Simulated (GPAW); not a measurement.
# Ag2O (Pn-3m): the Ag L₃ absorption edge, part 3 of 3

What does one-electron theory with a core hole give for the Ag L₃ edge of Ag2O (Pn-3m)?

GPAW 26.7.0; X-ray absorption from dipole matrix elements to empty bands, plane-wave PAW RPBE.

So far. Step 5 (Spectrum with XCH, Ag atom 1): Main maxima below 30 eV (height): 4.0 eV (0.76), 11.6 eV (1.10) and 19.2 eV (1.94).  Step 7 (Spectrum with XCH, Ag atom 1): Against the first run the r.m.s. difference is 3 %. The highest intensity below 24 eV goes from 19.2 eV (1.94) to 18.8 eV (1.89).

The database entry behind the starting cell is an old determination (1922), so it need not match the best structure at ambient conditions.

### Step 8. Spectrum with XCH, Ag atom 1

A test of how far the result depends on this setting.

Changed against the first core-hole run: k-point spacing of the spectrum to 0.27.

File xas.py:

```python
import numpy as np
from ase import Atoms
from ase.parallel import parprint, paropen
from gpaw import GPAW, PW, FermiDirac, Mixer, MixerDif, setup_paths
from gpaw.test import gen
setup_paths.insert(0, '.')
gen('Ag', name='fch2p', xcname='RPBE', corehole=(2, 1, 1), write_xml=True)
from gpaw.mpi import world
world.barrier()

atoms = Atoms('Ag8O4',
    cell=[[4.718, 0, 4.718],
     [0, 4.718, 4.718],
     [0, -4.718, 4.718]],
    scaled_positions=[[0.75, 0.125, 0.875],
     [0.75, 0.625, 0.375],
     [0.75, 0.125, 0.375],
     [0.75, 0.625, 0.875],
     [0.25, 0.625, 0.875],
     [0.25, 0.125, 0.375],
     [0.25, 0.125, 0.875],
     [0.25, 0.625, 0.375],
     [0.5, 0.25, 0.75],
     [0.5, 0.75, 0.25],
     [0, 0, 0],
     [0, 0.5, 0.5]],
    pbc=True)
atoms.calc = calc = GPAW(legacy_gpaw=True, mode=PW(500), xc='RPBE', setups={0: 'fch2p'},
    kpts={'size': (5, 5, 5), 'gamma': True}, occupations=FermiDirac(0.1),
    charge=-1, mixer=Mixer(0.1, 5, 50), maxiter=150,
    convergence={'density': 0.0001}, txt='scf.txt')
energy = atoms.get_potential_energy() + calc.get_reference_energy()
ef = calc.get_fermi_level()
out = dict(energy=energy, fermi=ef, forces=atoms.get_forces().tolist())
parprint(f'all-electron energy {energy:.4f} eV, Fermi level {ef:.4f} eV')
ev = np.array([[calc.get_eigenvalues(k, s) for k in range(len(calc.get_ibz_k_points()))] for s in range(calc.get_number_of_spins())])
out['homo'], out['lumo'], out['counts'] = ev[ev < ef].max(), ev[ev > ef].min(), sorted(set((ev < ef).sum((0, 2)).tolist()))
out['filled'] = (ev[:, 0] < ef).sum(1).tolist()

from ase.units import Ha
from gpaw.xas import dipole_matrix_elements
nb = int(calc.get_number_of_electrons() / 2) + 128
top, nb = nb, nb + 8 + nb // 12
nscf = calc.fixed_density(kpts={'size': (7, 7, 7), 'gamma': True}, nbands=nb,
    convergence={'bands': top, 'eigenstates': 1e-5}, maxiter=60, txt='nscf.txt')
cell = atoms.cell.array
ops = [cell.T @ U.T @ np.linalg.inv(cell.T) for U in nscf.wfs.kd.symmetry.op_scc]
E = np.arange(-6, 34, 0.1)
fwhm = np.interp(E, [4, 25], [2.4, 3.5])
Y, X, zero, highest = 0, 0, 1e9, 1e9
for spin in range(nscf.get_number_of_spins()):
    wfs = nscf.wfs
    A = dipole_matrix_elements(wfs.setups[0])
    eps = np.zeros((wfs.kd.nibzkpts, nb))
    d = np.zeros((3, A.shape[1], wfs.kd.nibzkpts, nb), complex)
    for kpt in wfs.kpt_u:
        if kpt.s == spin and 0 in kpt.P_ani:
            eps[kpt.k] = kpt.eps_n * Ha
            d[:, :, kpt.k] = (kpt.weight * wfs.nspins / 2) ** 0.5 * np.inner(A, kpt.P_ani[0])
    world.sum(eps)
    world.sum(d)
    T = np.einsum('amkn,bmkn->abkn', d, d.conj()).real
    T = sum(np.einsum('ai,ijkn,bj->abkn', R, T, R) for R in ops) / len(ops)
    empty = eps > ef
    zero, highest = min(zero, eps[empty].min()), min(highest, eps[:, top - 1].min())
    lines = [(eps, T, empty)] if spin == 0 else lines + [(eps, T, empty)]
for eps, T, empty in lines:
    f = np.einsum('aakn->akn', T).reshape(3, -1)
    x = eps.ravel() - zero
    w = np.interp(x, E, fwhm) / 2.35482
    g = np.exp(-0.5 * ((E[:, None] - x) / w) ** 2) / (w * (2 * np.pi) ** 0.5)
    Y = Y + (f * empty.ravel()) @ g.T
    X = X + (f * ~empty.ravel()) @ g.T
out.update(E=E.round(2).tolist(), xas=Y.tolist(), xes=X.tolist(), zero=zero, valid=highest - zero, nk=len(eps), nb=nb)
for i in range(0, len(E), 10):
    parprint(f'{E[i]:7.2f}', *(f'{v:10.3e}' for v in Y[:, i]))
import json
with paropen('out.json', 'w') as f:
    json.dump(out, f)
```

Launch:

```bash
> OMP_NUM_THREADS=1 mpirun -n 4 gpaw python xas.py
```

Numbers of over 12 decimals in the logs are rounded to 6 here.

What it wrote:

```text
Input parameters:
  charge: -1
  convergence: {density: 0.0001}
  kpts: {gamma: True,
         size: (5, 5, 5)}
  maxiter: 150
  mixer: {backend: pulay,
          beta: 0.1,
          method: separate,
          nmaxold: 5,
          weight: 50}
  mode: {ecut: 500.0,
         name: pw}
  occupations: {fixmagmom: False,
                name: fermi-dirac,
                width: 0.1}
  setups: {0: fch2p}
  xc: RPBE

[...]
*d    :     0.238551
--------------------------------

Diagonalizing with gridspacing h=0.050

state   all-electron     PAW
-------------------------------
5s:      -0.463574    -0.463814
4p:      -2.737772    -2.738248
4d:      -0.761449    -0.762307
*f:                   -0.023449
-------------------------------
all-electron energy -1161663.0681 eV, Fermi level 6.1727 eV
[...]
32.00  3.539e-06  3.539e-06  3.539e-06
  33.00  4.032e-06  4.032e-06  4.032e-06
[key lines of the parts left out:]
Converged after 15 iterations.
Dipole moment: (0.339367, -34.228085, 0.339367) |e|*Ang
Free energy:    -45.008163
Fermi level: 6.17272
```

The job ended after 6.6 min (4 MPI ranks of Arm Neoverse V2, shared host; peak memory 0.74 GiB; 27 min of CPU time).

```csv
E (eV),first run,this run
-2.0,0.05,0.05
-1.0,0.26,0.26
0.0,0.60,0.61
1.0,0.73,0.74
2.0,0.70,0.70
3.0,0.73,0.73
4.0,0.76,0.76
5.0,0.72,0.72
6.0,0.68,0.68
7.0,0.65,0.66
8.0,0.63,0.63
9.0,0.71,0.70
10.0,0.90,0.89
11.0,1.07,1.07
12.0,1.09,1.09
13.0,0.99,1.00
14.0,0.92,0.92
15.0,0.98,0.97
16.0,1.21,1.20
17.0,1.55,1.54
18.0,1.82,1.82
19.0,1.94,1.94
20.0,1.88,1.88
21.0,1.72,1.73
22.0,1.55,1.55
23.0,1.40,1.40
24.0,1.28,1.28
25.0,1.18,1.19
26.0,1.13,1.13
27.0,1.13,1.13
28.0,1.13,1.13
29.0,1.12,1.12
30.0,1.14,1.14
31.0,1.26,1.26
32.0,1.47,1.46
```

Against the first run the r.m.s. difference is 0 %. The highest intensity below 24 eV stays at 19.2 eV.

The photon energy of the zero moves by +0.00 eV.

### Step 9. With and without the hole

Both curves are counted from their own zero, so only the shift of weight within the empty states shows.

```csv
E (eV),no hole,XCH
-2.0,0.02,0.05
-1.0,0.12,0.26
0.0,0.47,0.60
1.0,1.03,0.73
2.0,1.44,0.70
3.0,1.42,0.73
4.0,1.19,0.76
5.0,1.04,0.72
6.0,0.92,0.68
7.0,0.83,0.65
8.0,0.74,0.63
9.0,0.67,0.71
10.0,0.69,0.90
11.0,0.81,1.07
12.0,0.95,1.09
13.0,0.97,0.99
14.0,0.89,0.92
15.0,0.80,0.98
16.0,0.80,1.21
17.0,0.96,1.55
18.0,1.23,1.82
19.0,1.51,1.94
20.0,1.71,1.88
21.0,1.73,1.72
22.0,1.63,1.55
23.0,1.50,1.40
24.0,1.37,1.28
25.0,1.24,1.18
26.0,1.14,1.13
27.0,1.08,1.13
28.0,1.05,1.13
29.0,1.01,1.12
30.0,0.97,1.14
31.0,0.97,1.26
32.0,1.06,1.47
```

With each curve scaled to its own mean, the area from −2 to 6 eV with the hole is 4.9 against 7.2, and the centre of weight from −1 to 20 eV moves by +1.7 eV (first and strongest maxima below 20 eV: 2.4 eV (1.48) and 12.6 eV (0.98) without the hole, 4.0 eV (0.76), 11.6 eV (1.10) and 19.2 eV (1.94) with it): the near-edge weight falls against the higher-lying part.

### Step 10. Outcome

```yaml
absorber_and_edge: Ag L₃, atom 1 of the ground-state input (counted from 1)
surroundings: 2 O at 2.04 Å (linear, site symmetry -3m)
highest_intensity_below_24_ev: 19.2 eV above the zero, height 1.94
```

**Reading.** The Ag L₃ edge of atom 1, with 2 O at 2.04 Å (linear, site symmetry -3m), has its highest intensity of the first 24 eV at 19.2 eV above the zero, 1.9 times the mean level of the first 20 eV (Gaussian full width 2.4 eV up to 4 eV, rising linearly to 3.5 eV at 25 eV). With each curve scaled to its own mean, the area from −2 to 6 eV with the hole is 4.9 against 7.2, and the centre of weight from −1 to 20 eV moves by +1.7 eV (first and strongest maxima below 20 eV: 2.4 eV (1.48) and 12.6 eV (0.98) without the hole, 4.0 eV (0.76), 11.6 eV (1.10) and 19.2 eV (1.94) with it): the near-edge weight falls against the higher-lying part. Changing the supercell atoms from 12 to 6 alters the shape by 3 % r.m.s., so this setting is converged. Changing the k-point spacing of the spectrum to 0.27 alters the shape by 0 % r.m.s., so this setting is converged. 1 further run of this session is left out of this account as redundant. Only the L₃ part is meant: spin–orbit coupling of the core level isn't computed and the L₂ copy isn't added. The script folds with a Gaussian, whereas the core hole's own line is a Lorentzian, so the onset is too steep and the first peak too high. The unit cell's mesh shows no gap over 0.35 eV. That is right for a metallic compound; for a small-gap or correlated insulator it would be the fault of the functional or of the assumed magnetic order, and the hole would be screened too well. Lifetime broadening is put in by hand, and intensities beyond about 20 eV depend on it and on the partial waves. The structure is a published determination, not relaxed.

[Banner, clock and machine lines of the logs are left out without a mark of their own.]

[Logs are printed without paths, hosts, clocks, repeated set-up lines and the standing remarks that a program may print on its own settings, such as how far it seeks lower states.]

[Hosts, paths, dates, database ids (printed as entryN), source tags and the programs' standing remarks are cut or masked in the printed files.]

[Lists of maxima count a maximum above −3 eV only where it reaches 4 % of the highest in the window and stands out from its surroundings by 2 % of it (1.5 % where it reaches 55 %); shoulders and weaker maxima are passed over, and of the rest the first, up to two pre-edge ones and the few strongest are named.]
